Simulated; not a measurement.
## λ, α²F and ρ(T) of YbSb2 (Cmcm)

Question: is the lattice of YbSb2 (Cmcm) stable, and if so, what are its coupling constant and resistivity?

Main program and level: unnamed code; DFT PBEsol, scalar-relativistic, plane waves, PAW; PAW set soft_1.

**What experiment says.**

“Type I Superconductivity in YbSb2 Single Crystals” (2012, arxiv:1202.4772) reports for YbSb2, by relaxation heat capacity (Sb-flux-grown single crystal): Sommerfeld coefficient γ (from linear fit of Cp/T vs T^2 at H = 0, per formula unit) 3.18 mJ/(mol K²).

Most raw output is cut from this account.

## Step 1: Starting point

It takes space group Cmcm (No. 63, orthorhombic). Conventional cell: a = 4.596 Å, b = 16.877 Å, c = 4.343 Å, α = 90.00°, β = 90.00°, γ = 90.00°. Yb has 10 Sb at 3.23 to 3.60 Å nearest. Nearest to Sb lie 2 Sb at 3.01 Å and 6 Yb at 3.23 to 3.60 Å. Sb has 4 Sb at 3.17 Å and 4 Yb at 3.31 to 3.39 Å nearest. Farther neighbours are not listed.

## Step 2: Relaxing cell and atoms

Lattice constant and positions set the bands and the force constants, so the cell is relaxed first.

input.yaml reads:

```yaml
crystal:
  lattice:
    - [2.298246, -8.43838, 0.0]
    - [2.298246, 8.43838, 0.0]
    - [0.0, 0.0, 4.34302]
  atoms:
    - { symbol: Yb, position: [0.897776, 0.102224, 0.75] }
    - { symbol: Yb, position: [0.102224, 0.897776, 0.25] }
    - { symbol: Sb, position: [0.56172, 0.43828, 0.75] }
    - { symbol: Sb, position: [0.43828, 0.56172, 0.25] }
    - { symbol: Sb, position: [0.256709, 0.743291, 0.75] }
    - { symbol: Sb, position: [0.743291, 0.256709, 0.25] }
kpoints:
  mp_grid: { grid: [6, 6, 6] }
hamiltonian:
  xc: pbesol
  pseudopotentials: { kind: paw, paw: { folder: soft_1 }, xc_functional: pbe }
scf:
  occupations: { method: gaussian, width: 0.1 }
output:
  forces: true
  stress: true
  eigenvalues: true
relax:
  adjacent_minimum: "off"
  f_tol: 0.005
  max_steps: 80
  cell: { stress_tol: 0.05 }
```

Command:

```bash
$ dft run input.yaml --threads 8 --pin off --max-ram 20480MiB --backend cpu --events-out ev --progress --plain --runs-dir out
```

It took 48 s on 8 threads of Arm Neoverse V1, shared host; peak memory 1.1 GiB; 6.1 min of CPU time.

Step by step:

| step | energy less that of the first step (eV) | largest force component (eV/Å) | pressure (GPa) | volume (Å³) |
| --- | --- | --- | --- | --- |
| 1 | 0.0000 | 0.1653 | -3.99 | 168.45 |
| 2 | -0.2030 | 0.1820 | 1.68 | 150.06 |
| 3 | -0.2284 | 0.0137 | -0.31 | 154.66 |
| 4 | -0.2296 | 0.0058 | -0.03 | 153.89 |
| 5 | -0.2297 | 0.0077 | 0.00 | 153.77 |
| 6 | -0.2297 | 0.0025 | 0.00 | 153.78 |
| 7* | -0.2267 | 0.0026 | -0.01 | 153.78 |

Relaxation steps marked * repeat the geometry before them on a plane-wave basis chosen anew for their cell, so energy and pressure can jump there.

The run keeps the 8 symmetry operations that it works with, so distortions that break them were not tested.

| conventional cell, symmetrised | before | after | change |
| --- | --- | --- | --- |
| a (Å) | 4.596 | 4.394 | -4.4 % |
| b (Å) | 16.877 | 16.324 | -3.3 % |
| c (Å) | 4.343 | 4.288 | -1.3 % |
| volume (Å³/atom) | 28.08 | 25.63 | -8.7 % |

The atoms that moved most (Å, as changes of fractional coordinates times the final cell):

| atom | dx | dy | dz | length |
| --- | --- | --- | --- | --- |
| Sb6 | 0.000 | -0.063 | 0.000 | 0.063 |
| Sb5 | 0.000 | 0.063 | 0.000 | 0.063 |
| Sb4 | 0.000 | 0.053 | 0.000 | 0.053 |
| Sb3 | 0.000 | -0.053 | 0.000 | 0.053 |

This step gave:

* pressure: -0.01220 GPa
* volume per atom: 25.63 Å³/atom
* metallic on mesh: yes
* gap on the k-mesh: 0 eV

The largest force is now 0.0026 eV/Å and the largest stress component 0.018 GPa.

## Step 3: Relaxation

The cell moved far, so the relaxation is started again from the new cell to confirm it.

input.yaml, the sections that differ from step 2:

```yaml
crystal:
  lattice:
    - [2.1969978801, -8.16209129, 0.0]
    - [2.1969978801, 8.16209129, 0.0]
    - [0.0, 0.0, 4.2877707735]
  atoms:
    - { symbol: Yb, position: [0.8980411669, 0.1019588331, 0.75] }
    - { symbol: Yb, position: [0.1019588331, 0.8980411669, 0.25] }
    - { symbol: Sb, position: [0.5649403237, 0.4350596763, 0.75] }
    - { symbol: Sb, position: [0.4350596763, 0.5649403237, 0.25] }
    - { symbol: Sb, position: [0.2528407184, 0.7471592816, 0.75] }
    - { symbol: Sb, position: [0.7471592816, 0.2528407184, 0.25] }
# kpoints, hamiltonian, scf, output, relax: as in step 2
```

Run time: 13 s. Hardware: 8 threads; peak memory 0.99 GiB.

Little changed from the start: no atom moved by 0.005 Å and no cell edge by 0.1 %.

The largest force is now 0.0026 eV/Å and the largest stress component 0.018 GPa.

## Step 4: Tight relaxation

Residual forces and stress shift phonon frequencies, so the cell is relaxed again, with tight thresholds and the mesh and smearing of this input.

Edit input.yaml of step 3 so:

```diff
@@ -18,3 +18,3 @@
 scf:
-  occupations: { method: gaussian, width: 0.1 }
+  occupations: { method: methfessel_paxton, width: 0.2 }
 output:
@@ -25,4 +25,4 @@
   adjacent_minimum: "off"
-  f_tol: 0.005
-  max_steps: 80
-  cell: { stress_tol: 0.05 }
+  f_tol: 0.001
+  max_steps: 60
+  cell: { stress_tol: 0.01 }
```

It took 34 s on 8 threads; peak memory 0.98 GiB.

The steps of the relaxation:

| step | energy less that of the first step (eV) | largest force component (eV/Å) | pressure (GPa) | volume (Å³) |
| --- | --- | --- | --- | --- |
| 1 | 0.0000 | 0.0260 | -0.42 | 153.78 |
| 2 | -0.0021 | 0.0145 | 0.21 | 152.02 |
| 3 | -0.0024 | 0.0027 | 0.00 | 152.55 |
| 4 | -0.0024 | 0.0005 | 0.00 | 152.54 |
| 5 | -0.0021 | 0.0005 | 0.00 | 152.54 |

The log counts 1 steps on a newly chosen plane-wave basis, not all of them marked here; energy and pressure can jump at such steps.

| conventional cell, symmetrised | before | after | change |
| --- | --- | --- | --- |
| a (Å) | 4.394 | 4.384 | -0.2 % |
| b (Å) | 16.324 | 16.236 | -0.5 % |
| c (Å) | 4.288 | 4.286 | -0.0 % |
| volume (Å³/atom) | 25.63 | 25.42 | -0.8 % |

The relaxed structure:

```xyz
6
Lattice="2.1919 -8.1179 0.0000 2.1919 8.1179 0.0000 0.0000 0.0000 4.2863" Properties=species:S:1:pos:R:3 pbc="T T T"
Yb    2.1919   -6.4634    3.2147
Yb    2.1919    6.4634    1.0716
Sb    2.1919   -1.0580    3.2147
Sb    2.1919    1.0580    1.0716
Sb    2.1919    4.0200    3.2147
Sb    2.1919   -4.0200    1.0716
```

Numbers from this step:

| Item | Value |
| --- | --- |
| pressure | -0.002624 GPa |
| volume per atom | 25.42 Å³/atom |

The largest force is now 5.2e-4 eV/Å and the largest stress component 0.0074 GPa, small enough for phonons.

## Step 5: Resistivity: q 2×2×2, k 4×4×4, scattering 8×8×8

The cheapest meshes give a first estimate and the cost of a run.

input.yaml reads:

```yaml
crystal:
  lattice:
    - [2.1919306293, -8.1178793178, 0.0]
    - [2.1919306293, 8.1178793178, 0.0]
    - [0.0, 0.0, 4.2862600522]
  atoms:
    - { symbol: Yb, position: [0.8980979018, 0.1019020982, 0.75] }
    - { symbol: Yb, position: [0.1019020982, 0.8980979018, 0.25] }
    - { symbol: Sb, position: [0.5651662219, 0.4348337781, 0.75] }
    - { symbol: Sb, position: [0.4348337781, 0.5651662219, 0.25] }
    - { symbol: Sb, position: [0.2523981286, 0.7476018714, 0.75] }
    - { symbol: Sb, position: [0.7476018714, 0.2523981286, 0.25] }
kpoints:
  mp_grid: { grid: [4, 4, 4] }
hamiltonian:
  xc: pbesol
  pseudopotentials: { kind: paw, paw: { folder: soft_1 }, xc_functional: pbe }
scf:
  occupations: { method: methfessel_paxton, width: 0.2 }
output:
  eigenvalues: true
phonons:
  method: dfpt
  qmesh: [2, 2, 2]
  temperatures: { t_max: 1000, t_step: 50 }
  qpath:
    path:
      - [[0.0, 0.0, 0.0], [-0.5, 0.5, 0.0], [-0.26822672, 0.73177328, 0.0]]
      - [[0.26822672, 0.26822672, 0.0], [0.0, 0.0, 0.0], [0.0, 0.0, 0.5], [0.26822672, 0.26822672, 0.5]]
      - [[-0.26822672, 0.73177328, 0.5], [-0.5, 0.5, 0.5], [-0.5, 0.5, 0.0]]
      - [[0.0, 0.0, 0.0], [0.0, 0.5, 0.0], [0.0, 0.5, 0.5], [0.0, 0.0, 0.5], [-0.5, 0.5, 0.5]]
    npoints: 10
  electrical_resistivity:
    mesh: [8, 8, 8]
    temperatures: [20.0, 50.0, 80.0, 100.0, 150.0, 200.0, 273.0, 300.0, 400.0, 500.0, 600.0, 800.0]
  superconductivity: { mesh: [8, 8, 8], eliashberg_equations: false }
  electron_occupations: "off"
```

Wall time 17 min (8 threads); peak memory 5.9 GiB; 2 h of CPU time.

Numbers from this step:

| Quantity | Value |
| --- | --- |
| zero-point energy | 0.1049 eV/cell |
| share of imaginary modes in the plain interpolation between solved wavevectors | 0 |
| highest frequency, solved or plainly interpolated | 141.7 cm⁻¹ |
| Debye temperature (second moment) | 184 K |
| resistivity at 300 K | 21.6 μΩ cm, mean of the axes |
| coupling constant λ | 0.1816 |
| density of states at the Fermi level | 1.353 states/eV a spin and cell |
| log mean phonon energy ħω_log | 10.21 meV |
| transport coupling constant λ_tr | 0.2341, 0.1991, 0.2461 (xx, yy, zz) |
| Drude plasma energy | 4.399, 2.367, 4.66 eV (xx, yy, zz) |
| resistivity times mean free path | 17.43, 40.57, 15.54 × 10⁻¹⁶ Ω m² (xx, yy, zz) |
| second-moment phonon energy ħω₂ | 11.89 meV |

Some points of the scattering mesh along the symmetry lines, up to three branches each (those of largest λ), at most 39 rows; the frequencies are those of the scattering step, which can differ from the solved and plainly interpolated ones; single rows converge slowly. Mode couplings:

| q1 | q2 | q3 | branch | ħω (meV) | λ_q | half width (meV) |
| --- | --- | --- | --- | --- | --- | --- |
| 0 | 0 | 0.125 | 5 | 6.85 | 0.0265 | 0.00528 |
| 0 | 0 | 0.125 | 13 | 14.85 | 0.0337 | 0.0316 |
| 0 | 0 | 0.125 | 14 | 14.92 | 0.0283 | 0.0268 |
| -0.5 | 0.5 | 0.25 | 13 | 14.61 | 0.0182 | 0.0165 |
| -0.5 | 0.5 | 0.25 | 16 | 16.09 | 0.0157 | 0.0172 |
| -0.5 | 0.5 | 0.25 | 17 | 16.34 | 0.0255 | 0.029 |
| 0 | 0.5 | 0 | 1 | 5.58 | 0.0435 | 0.00576 |
| 0 | 0.5 | 0 | 9 | 13.72 | 0.0141 | 0.0113 |
| 0 | 0.5 | 0 | 14 | 14.27 | 0.0176 | 0.0152 |
| 0 | 0.25 | 0.5 | 1 | 7.04 | 0.0139 | 0.00293 |
| 0 | 0.25 | 0.5 | 2 | 7.04 | 0.0139 | 0.00293 |
| 0 | 0.25 | 0.5 | 17 | 17.27 | 0.0137 | 0.0173 |
| -0.5 | 0.5 | 0.5 | 1 | 7.41 | 0.0145 | 0.00338 |
| -0.5 | 0.5 | 0.5 | 2 | 7.41 | 0.0145 | 0.00338 |
| -0.5 | 0.5 | 0.5 | 3 | 8.54 | 0.0122 | 0.00377 |

By its own test the run is not converged in the mesh. λ = 0.182 and 21.6 μΩ cm at 300 K. The run's own test puts 84 % between its two finest meshes on the component of the resistivity at 300 K that moves most, so it is not converged.

(Continued in part 2 of 2.)

[Logs are printed without paths, hosts, clocks, repeated set-up lines and the standing remarks that a program may print on its own settings, such as how far it seeks lower states.]

[Hosts, paths, dates, database ids (printed as entryN), source tags and the programs' standing remarks are cut or masked in the printed files.]
